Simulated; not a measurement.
## AlBO3 (R-3c): Pb_B, q = 0

Wanted: the geometry of Pb_B at charge 0 in AlBO3 (R-3c), and the states that it brings. We take a cell of 80 host atoms with 1 B taken out and 1 Pb put in.

Calculated with an electronic-structure code; plane-wave PAW DFT, PBEsol, HSE06 and PBE0 form with 0.308 exact exchange; relaxation and single points of a defect supercell.

## Step 1: Set-up

The cell holds 80 atoms: 16 Al, 15 B, 48 O and 1 Pb. Cell: a = 10.516 Å, b = 10.516 Å, c = 10.516 Å, α = 50.4°, β = 50.4°, γ = 50.4°. It derives from AlBO3 (space group R-3c). Nearest the centre at fractional (0.625, 0.625, 0.125): Pb63 at 0.00 Å, O80 at 1.38 Å, O45 at 1.38 Å, O26 at 1.38 Å, O79 at 2.76 Å, O68 at 2.76 Å, O67 at 2.76 Å, O28 at 2.76 Å.

As a file:

```xyz
80
Lattice="4.4753 2.5838 9.1583 -4.4753 2.5838 9.1583 0.0000 -5.1676 9.1583" Properties=species:S:1:pos:R:3 pbc="T T T"
Al    0.0000    0.0000    0.0000
Al    0.0000    0.0000    6.8687
B     0.0000    0.0000    3.4343
B     0.0000    0.0000   10.3030
O    -1.5468    0.0953    8.0135
O     0.8559    1.2919    8.0135
O    -0.6909    1.3872    5.7239
O     1.5468   -0.0953    5.7239
O    -0.8559   -1.2919    5.7239
O     0.6909   -1.3872    8.0135
Al    0.0000   -2.5838    4.5791
Al    0.0000   -2.5838   11.4478
B     0.0000   -2.5838    8.0135
B     0.0000   -2.5838   14.8822
O    -1.5468   -2.4885   12.5926
O     0.8559   -1.2919   12.5926
O    -0.6909   -1.1966   10.3030
O     1.5468   -2.6791   10.3030
O    -0.8559   -3.8757   10.3030
O     0.6909   -3.9710   12.5926
Al   -2.2377    1.2919    4.5791
Al   -2.2377    1.2919   11.4478
B    -2.2377    1.2919    8.0135
B    -2.2377    1.2919   14.8822
O    -3.7845    1.3872   12.5926
O    -1.3817    2.5838   12.5926
O    -2.9285    2.6791   10.3030
O    -0.6909    1.1966   10.3030
O    -3.0936    0.0000   10.3030
O    -1.5468   -0.0953   12.5926
Al   -2.2377   -1.2919    9.1583
Al   -2.2377   -1.2919   16.0270
B    -2.2377   -1.2919   12.5926
B    -2.2377   -1.2919   19.4613
O    -3.7845   -1.1966   17.1717
O    -1.3817    0.0000   17.1717
O    -2.9285    0.0953   14.8822
O    -0.6909   -1.3872   14.8822
O    -3.0936   -2.5838   14.8822
O    -1.5468   -2.6791   17.1717
Al    2.2377    1.2919    4.5791
Al    2.2377    1.2919   11.4478
B     2.2377    1.2919    8.0135
B     2.2377    1.2919   14.8822
O     0.6909    1.3872   12.5926
O     3.0936    2.5838   12.5926
O     1.5468    2.6791   10.3030
O     3.7845    1.1966   10.3030
O     1.3817    0.0000   10.3030
O     2.9285   -0.0953   12.5926
Al    2.2377   -1.2919    9.1583
Al    2.2377   -1.2919   16.0270
B     2.2377   -1.2919   12.5926
B     2.2377   -1.2919   19.4613
O     0.6909   -1.1966   17.1717
O     3.0936    0.0000   17.1717
O     1.5468    0.0953   14.8822
O     3.7845   -1.3872   14.8822
O     1.3817   -2.5838   14.8822
O     2.9285   -2.6791   17.1717
Al    0.0000    2.5838    9.1583
Al    0.0000    2.5838   16.0270
Pb    0.0000    2.5838   12.5926
B     0.0000    2.5838   19.4613
O    -1.5468    2.6791   17.1717
O     0.8559    3.8757   17.1717
O    -0.6909    3.9710   14.8822
O     1.5468    2.4885   14.8822
O    -0.8559    1.2919   14.8822
O     0.6909    1.1966   17.1717
Al    0.0000    0.0000   13.7374
Al    0.0000    0.0000   20.6061
B     0.0000    0.0000   17.1717
B     0.0000    0.0000   24.0404
O    -1.5468    0.0953   21.7509
O     0.8559    1.2919   21.7509
O    -0.6909    1.3872   19.4613
O     1.5468   -0.0953   19.4613
O    -0.8559   -1.2919   19.4613
O     0.6909   -1.3872   21.7509
```

Screening for the image-charge correction: ε∞ = (3.35, 3.35, 3.06), ε0 = (8.63, 8.63, 8.51), computed on the host (DFPT, PBEsol).

The cell's shortest repeat is 9.0 Å.

The total moment is held at 1 μB.

## Step 2: Geometry, PBEsol

Random displacements of about 0.05 Å break the site symmetry at the start, so that the relaxation can reach a distorted minimum if there is one. Forces are taken at one point at (¼, ¼, ¼). The electron count is odd, so at least one spin is unpaired; this run locks the moment at 1 μB.

Input file q0_M1.relax/input.yaml:

```yaml
crystal:
  lattice:
    - [2.23765212, 1.29190906, 4.57913253]
    - [-2.23765212, 1.29190906, 4.57913253]
    - [0.0, -2.58381811, 4.57913253]
  atoms:
    - { symbol: Al, position: [0.0, 0.0, 0.0] }
    - { symbol: Al, position: [0.5, 0.5, 0.5] }
    - { symbol: B, position: [0.25, 0.25, 0.25] }
    - { symbol: B, position: [0.75, 0.75, 0.75] }
    - { symbol: O, position: [0.25, 0.941263, 0.558737] }
    - { symbol: O, position: [0.941263, 0.558737, 0.25] }
    - { symbol: O, position: [0.441263, 0.75, 0.058737] }
    - { symbol: O, position: [0.75, 0.058737, 0.441263] }
    - { symbol: O, position: [0.058737, 0.441263, 0.75] }
    - { symbol: O, position: [0.558737, 0.25, 0.941263] }
  supercell: [2, 2, 2]
  defects: [{ substitution: { at: 62, symbol: Pb } }]
basis:
  ecutwfc: 420
  xc_grid: 2
hamiltonian:
  xc: pbesol
kpoints:
  mp_grid: { grid: [1, 1, 1], shift: [0.25, 0.25, 0.25] }
magnetization:
  spin_polarized: true
  initial_magnetization: 1
  spin_locking: { lock_magnetization: hard }
scf:
  occupations: { method: fixed }
  max_iter: 100
output:
  forces: true
  charged_corrections:
    epsilon: [3.35, 3.35, 3.06]
    static_epsilon: [8.63, 8.63, 8.51]
    defect_position: [0.625, 0.625, 0.125]
relax:
  f_tol: 0.02
  max_steps: 60
  random_displacement: { amplitude: 0.05, seed: 9467 }
checkpoint:
  write: "../q0_M1.relax.run"
  compress: false
  write_wavefunctions: true
  write_every: 100000
```

On the command line:

```console
> dft run input.yaml --threads 32 --pin off --max-ram 84787MiB --backend cuda --events-out ev --progress --plain --runs-dir out --max-vram 78GiB
```

Numbers of over 12 decimals in the logs are rounded to 6 here.

The log of the run:

```text
[... repeated set-up lines and file paths are left out, and long positions are rounded to six places ...]
Engine: dft, aarch64-unknown-linux-gnu
Pseudopotentials: kind: paw
Pseudopotential: Al, paw, valence charge 3, recommended cutoff 420 eV (normal), Al.paw
Pseudopotential: B, paw, valence charge 3, recommended cutoff 420 eV (normal), B.paw
Pseudopotential: O, paw, valence charge 6, recommended cutoff 420 eV (normal), O.paw
Pseudopotential: Pb, paw, valence charge 14, recommended cutoff 420 eV (normal), Pb.paw
Functional definition: PBEsol
  exchange = pbesol_x
  correlation = pbesol_c
device memory: the entry about to start is reckoned to put 5.2 GiB on a device that reports 174.4 GiB free (of which the cap on the GPU budget leaves the run 78.0 GiB)
GPU FFT provider: cuFFT
GPU libraries: cuBLAS 13.8.1, cuFFT 12.4.0, cuSOLVER 12.3.2
GPU matrix products: emulated (plane waves: as basis.precision tells), large ones in fixed point in workspaces of 1.00 GiB
Crystal: 80 atoms, lattice volume = 635.403 Å³
Basis set: ecut = 420 eV, 12439 PW (Γ), exchange–correlation on 144×144×144 points (8 copies of the dense FFT grid, shifted against one another)
Bands: 278, of which v1, the nominal top of the filled ones, is band 198 counted from 1 (197 counted from 0)
Symmetry: 1 space group operations
k-points: 1
Non-local potential: Al, projectors of the file, l = 0: 2, l = 1: 2, l = 2: 1
Non-local potential: B, projectors of the file, l = 0: 2, l = 1: 2, l = 2: 1
Non-local potential: O, projectors of the file, l = 0: 2, l = 1: 2, l = 2: 1
Non-local potential: Pb, projectors of the file, l = 0: 2, l = 1: 2, l = 2: 2, l = 3: 2
PAW form: soft (Blöchl's): semilocal exchange-correlation on the pseudo side does not see the compensation charge
PAW frozen core: Al, regenerated for the run's functional, and the local potential with it (the file was generated under x = pbe(κ = 0.804, μ = 0.219515), c = pbe(β = 0.066725))
PAW frozen core: B, regenerated for the run's functional, and the local potential with it (the file was generated under x = pbe(κ = 0.804, μ = 0.219515), c = pbe(β = 0.066725))
PAW frozen core: O, regenerated for the run's functional, and the local potential with it (the file was generated under x = pbe(κ = 0.804, μ = 0.219515), c = pbe(β = 0.066725))
PAW frozen core: Pb, regenerated for the run's functional, and the local potential with it (the file was generated under x = pbe(κ = 0.804, μ = 0.219515), c = pbe(β = 0.066725))
PAW one-centre angular grid: Al, 110 points (default); XC on 64 Gauss nodes
PAW one-centre angular grid: B, 110 points (default); XC on 64 Gauss nodes
PAW one-centre angular grid: O, 110 points (default); XC on 64 Gauss nodes
PAW one-centre angular grid: Pb, 590 points (default); XC on 64 Gauss nodes
Initial density: superposition of atomic densities (chi_scale 0.1, normalization cell, long waves kept (reshape's long-wave potential 0.22 eV rms))
Starting moments: Σ|m| = 1 μB on 80 of 80 sites
Initial wavefunctions: pseudopotential atomic-orbital guess
GPU buffer pool allocated for 373248 grid points (all kernels)
GPU transforms: local potential and band sums: pruned to the plane-wave sphere, on 72×72×72
Functional: x = pbesol(κ = 0.804, μ = 0.123457), c = pbesol(β = 0.046)
SCF iter   1: F=—  HF=-49432.622290 eV  |Δ(HF+E_count)|=         —  Δρ=7.03e-2 (↑7.03e-2 ↓7.02e-2)  dr2=1.06e2  dr2_m=4.52e-2  M=1.000 μB ∫|m|=1.002 μB  Hψ=2628
preconditioner: auto → Resta (q_TF=auto, 2.520 Å⁻¹)  ε∞=3.4  [insulator: Δε(μ)=0.709 eV  Ē_g=18.801 eV  n_scr=180 (ndim 8)  ℏωp=29.1 eV  f_vac=0.000  ε∞_Penn≈3.4]
spin=Collinear: Resta preconditioning applied to the charge; magnetization (m = ρ↑ − ρ↓) channel mixes plain (no charge-response kernel on spin).
SCF iter   2: F=—  HF=-49407.823790 eV  |Δ(HF+E_count)|=    2.48e1  Δρ=3.64e-2 (↑3.54e-2 ↓3.64e-2)  dr2=2.78e1  dr2_m=7.46e-3  M=1.000 μB ∫|m|=1.004 μB  Hψ=1270
SCF iter   3: F=—  HF=-49400.387194 eV  |Δ(HF+E_count)|=    7.44e0  Δρ=1.39e-2 (↑1.39e-2 ↓1.39e-2)  dr2=2.31e0  dr2_m=4.48e-3  M=1.000 μB ∫|m|=1.028 μB  Hψ=1281
SCF iter   4: F=—  HF=-49400.092605 eV  |Δ(HF+E_count)|=   2.95e-1  Δρ=3.30e-3 (↑3.30e-3 ↓3.23e-3)  dr2=2.10e-1  dr2_m=4.56e-4  M=1.000 μB ∫|m|=1.095 μB  Hψ=872
SCF iter   5: F=—  HF=-49400.050248 eV  |Δ(HF+E_count)|=   4.24e-2  Δρ=1.09e-3 (↑1.09e-3 ↓1.03e-3)  dr2=2.14e-2  dr2_m=2.54e-4  M=1.000 μB ∫|m|=1.098 μB  Hψ=1212
SCF iter   6: F=—  HF=-49400.049643 eV  |Δ(HF+E_count)|=   6.06e-4  Δρ=3.38e-4 (↑3.38e-4 ↓3.06e-4)  dr2=1.44e-3  dr2_m=3.37e-5  M=1.000 μB ∫|m|=1.110 μB  Hψ=1380
SCF iter   7: F=—  HF=-49400.052101 eV  |Δ(HF+E_count)|=   2.46e-3  Δρ=8.68e-5 (↑8.43e-5 ↓8.68e-5)  dr2=1.32e-4  dr2_m=1.61e-6  M=1.000 μB ∫|m|=1.116 μB  Hψ=1101
SCF iter   8: F=—  HF=-49400.052124 eV  |Δ(HF+E_count)|=   2.28e-5  Δρ=4.06e-5 (↑4.06e-5 ↓4.03e-5)  dr2=3.01e-5  dr2_m=1.68e-7  M=1.000 μB ∫|m|=1.117 μB  Hψ=1161
SCF iter   9: F=-49400.052119 eV  HF=-49400.052119 eV  |Δ(HF+E_count)|=   4.79e-6  Δρ=8.67e-6 (↑8.67e-6 ↓7.99e-6)  dr2=1.21e-6  dr2_m=2.43e-8  M=1.000 μB ∫|m|=1.118 μB  Hψ=2006
SCF 1 converged in 9 iterations: F = -49400.052119 eV  dr2 = 1.21e-6
  greatest PAW one-centre occupation: 1.000 electrons in one spin orbital (limit 2), on the Pb atom at site 62 (counted from 0), in its partial waves of l = 2
relax step   1: F+E_penalty+E_count = -49400.05211921 eV  Δ(F+E_penalty+E_count) = +0.000e0 eV  max|allowed force component| = 7.933e1 eV/Å  Δτ_max = 0.0000 Å  (9 SCF iters, dr2 threshold 1.00e-5 eV, accepted)
[... the SCF cycles and remarks between the steps are left out from here to the last step ...]
relax step   2: F+E_penalty+E_count = -49430.24549192 eV  Δ(F+E_penalty+E_count) = -3.019e1 eV  max|allowed force component| = 3.073e1 eV/Å  Δτ_max = 0.1949 Å  (8 SCF iters, dr2 threshold 1.00e-4 eV, accepted)
relax step   3: F+E_penalty+E_count = -49442.85005818 eV  Δ(F+E_penalty+E_count) = -1.260e1 eV  max|allowed force component| = 1.157e1 eV/Å  Δτ_max = 0.1994 Å  (7 SCF iters, dr2 threshold 1.00e-4 eV, accepted)
relax step   4: F+E_penalty+E_count = -49447.07781151 eV  Δ(F+E_penalty+E_count) = -4.228e0 eV  max|allowed force component| = 1.960e0 eV/Å  Δτ_max = 0.1928 Å  (6 SCF iters, dr2 threshold 1.00e-4 eV, accepted)
relax step   5: F+E_penalty+E_count = -49447.40912489 eV  Δ(F+E_penalty+E_count) = -3.313e-1 eV  max|allowed force component| = 4.530e-1 eV/Å  Δτ_max = 0.1182 Å  (6 SCF iters, dr2 threshold 1.00e-4 eV, accepted)
relax step   6: F+E_penalty+E_count = -49447.49049660 eV  Δ(F+E_penalty+E_count) = -8.137e-2 eV  max|allowed force component| = 8.185e-2 eV/Å  Δτ_max = 0.0589 Å  (6 SCF iters, dr2 threshold 1.28e-5 eV, accepted)
relax step   7: F+E_penalty+E_count = -49447.49326708 eV  Δ(F+E_penalty+E_count) = -2.770e-3 eV  max|allowed force component| = 3.409e-2 eV/Å  Δτ_max = 0.0063 Å  (6 SCF iters, dr2 threshold 4.19e-7 eV, accepted)
relax step   8: F+E_penalty+E_count = -49447.49453541 eV  Δ(F+E_penalty+E_count) = -1.268e-3 eV  max|allowed force component| = 7.814e-2 eV/Å  Δτ_max = 0.0615 Å  (8 SCF iters, accepted)
relax step   9: F+E_penalty+E_count = -49447.49592373 eV  Δ(F+E_penalty+E_count) = -1.388e-3 eV  max|allowed force component| = 2.274e-2 eV/Å  Δτ_max = 0.0246 Å  (6 SCF iters, dr2 threshold 1.06e-6 eV, accepted)
SCF iter   1: F=—  HF=-49447.494412 eV  |Δ(HF+E_count)|=         —  Δρ=1.03e-4 (↑1.00e-4 ↓1.03e-4)  dr2=1.80e-4  dr2_m=5.19e-6  M=1.000 μB ∫|m|=1.134 μB  Hψ=1091
SCF iter   2: F=—  HF=-49447.494380 eV  |Δ(HF+E_count)|=   3.22e-5  Δρ=7.03e-5 (↑6.77e-5 ↓7.03e-5)  dr2=7.63e-5  dr2_m=2.52e-6  M=1.000 μB ∫|m|=1.134 μB  Hψ=870
SCF iter   3: F=—  HF=-49447.496095 eV  |Δ(HF+E_count)|=   1.72e-3  Δρ=1.26e-5 (↑1.26e-5 ↓1.18e-5)  dr2=2.72e-6  dr2_m=6.62e-8  M=1.000 μB ∫|m|=1.134 μB  Hψ=721
SCF iter   4: F=—  HF=-49447.496095 eV  |Δ(HF+E_count)|=   2.16e-7  Δρ=5.16e-6 (↑4.56e-6 ↓5.16e-6)  dr2=5.78e-7  dr2_m=7.39e-9  M=1.000 μB ∫|m|=1.134 μB  Hψ=736
SCF iter   5: F=-49447.496095 eV  HF=-49447.496095 eV  |Δ(HF+E_count)|=   1.04e-7  Δρ=1.63e-6 (↑1.63e-6 ↓1.44e-6)  dr2=5.91e-8  dr2_m=6.64e-10  M=1.000 μB ∫|m|=1.134 μB  Hψ=1913
SCF 10 converged in 5 iterations: F = -49447.496095 eV  dr2 = 5.91e-8
relax step  10: F+E_penalty+E_count = -49447.49609513 eV  Δ(F+E_penalty+E_count) = -1.714e-4 eV  max|allowed force component| = 3.169e-3 eV/Å  Δτ_max = 0.0027 Å  (5 SCF iters, accepted)
NSCF: frozen V_eff on 1 k-points
the band table was solved once a step of the walk had ended and its energy, with any forces and stress, was formed, with the checks that follow a solve (3327 applications of the Hamiltonian). They found nothing against the state; [...]
SCF converged after 5 iterations
Magnetization: 1.0000 μB (198.0000 up, 197.0000 down)
Absolute magnetization: 1.0862 μB (∫|ρ↑−ρ↓|, with the PAW one-centre terms)
Spin contamination: 0.0013 ħ² per cell (⟨S²⟩ above its minimum at these occupations)
Per-site moments (μB) at R_I (Å): [(3.188837109816034e-5, 0.771842), (-1.6315648385960766e-5, 0.784004), (-7.076511858356809e-5, 0.565003), [... 6 left out ...]
Free energy (F): -49447.496095 eV
Harris-Foulkes:  -49447.496095 eV  (|F-HF|=3.71e-8)
Internal energy: -49447.496095 eV  (E = F + TS)
E sigma→0 (E₀):  -49447.496095 eV
Fermi energy:    10.810237 (↑ 10.810237, ↓ 8.096394) eV
--- Per-component energies (eV) ---
  E_band       = 112.698070
  E_kinetic    = 10019.534910
  E_local      = -17262.196486  (includes V_loc(G=0)·N_el)
  E_nonlocal   = 3009.843230
  E_hartree    = 6132.988007
  E_xc         = -4868.593673
  E_vxc        = -5717.021240  (∫ρ·V_xc dr)
  E_paw        = -26022.732235  (= ΣΔE_a)
  E_vpaw       = -2203.560660  (= ΣTr[D̂ρ^β])
  E_aug_tail   = 0.122596  (compensation charges beyond the density's cutoff)
  E_ewald      = -20458.745268
  E_core_change = 2.282825  (= ΣΔE_core)
  E_smearing   = -0.000000  (= −TS)
  E_closure    = 0.000000  (closes the sum)
  Σ components = -49447.496095   (vs F -49447.496095, Δ=0.00e0)
--- Forces (eV/Å), atoms counted from 1 ---
  atom   1  Al    -0.00002432     0.00039477     0.00056522
  atom   2  Al     0.00044682     0.00090203     0.00032564
  [... 4 atoms left out ...]
  [... 74 more lines of this table ...]
  max |Σ_I F_I| component: 1.21e-4 eV/Å
--- Band table (eV) ---
  k-point 0 ↑: bands = ["-12.7117", "-12.3124", "-11.8380", "-11.6952", "-11.6338", "-11.6221", "-11.6042", "-11.5781", "-11.5729", [... rest cut ...]
  k-point 0 ↓: bands = ["-12.7039", "-12.3041", "-11.8350", "-11.6884", "-11.6281", "-11.6143", "-11.5955", "-11.5669", "-11.5653", [... rest cut ...]
--- Relaxed structure (10 steps of the walk, 10 accepted, 0 SCFs on fresh bases) ---
  F+E_penalty+E_count = -49447.49609513 eV   max|allowed force component| = 3.169e-3 eV/Å
  atoms:
    - { symbol: Al, position: [-0.000748, 0.001902, -0.003389] }
    - { symbol: Al, position: [0.248960, 0.250360, 0.253002] }
    [... 4 atoms left out ...]
  [... 74 more lines of this table ...]
```

Elapsed: 9.1 s, on 1 × NVIDIA GB200 with 32 threads of Arm Neoverse V2, shared host; peak memory 1.5 GiB.

Step by step:

```tsv
step	energy less that of the first step (eV)	largest force component (eV/Å)
1	0.0000	79.3286
2	-30.1934	30.7309
3	-42.7979	11.5719
4	-47.0257	1.9599
5	-47.3570	0.4530
6	-47.4384	0.0818
7	-47.4411	0.0341
8	-47.4424	0.0781
9	-47.4438	0.0227
10	-47.4440	0.0032
```

The atoms that moved most (Å, from the sites as typed, ahead of the random displacement, the mean shift of all atoms taken out):

```tsv
atom	dx	dy	dz	length
O45	0.225	-0.555	-0.104	0.608
O26	-0.593	0.083	-0.104	0.608
O80	0.368	0.472	-0.104	0.608
Pb63	0.000	0.000	0.299	0.299
O15	0.117	0.167	0.035	0.207
O16	0.087	-0.185	0.035	0.207
O20	-0.203	0.017	0.035	0.207
Al71	0.075	-0.186	-0.019	0.202
```

The largest force component ends at 0.0032 eV/Å, within the tolerance of 0.02 eV/Å. The energy fell by 47.44 eV, counted from the randomly displaced start.

Neighbours of Pb63 at the end:

```tsv
atom	distance (Å)
O80	2.017
O45	2.017
O26	2.017
O68	2.515
O67	2.515
O69	2.515
Al41	2.892
Al71	2.892
Al21	2.892
```

[end of part 1 of 3]

[Logs are printed without paths, hosts, clocks, repeated set-up lines and the standing remarks that a program may print on its own settings, such as how far it seeks lower states.]

[Hosts, paths, dates, database ids (printed as entryN), source tags and the programs' standing remarks are cut or masked in the printed files.]

[A defect's name tells the site on which it was built; relaxed atoms can leave that site.]

[For some hosts the program warned that the k-mesh of the response run may be too coarse for force constants and the static dielectric constant; such warnings are not shown here.]
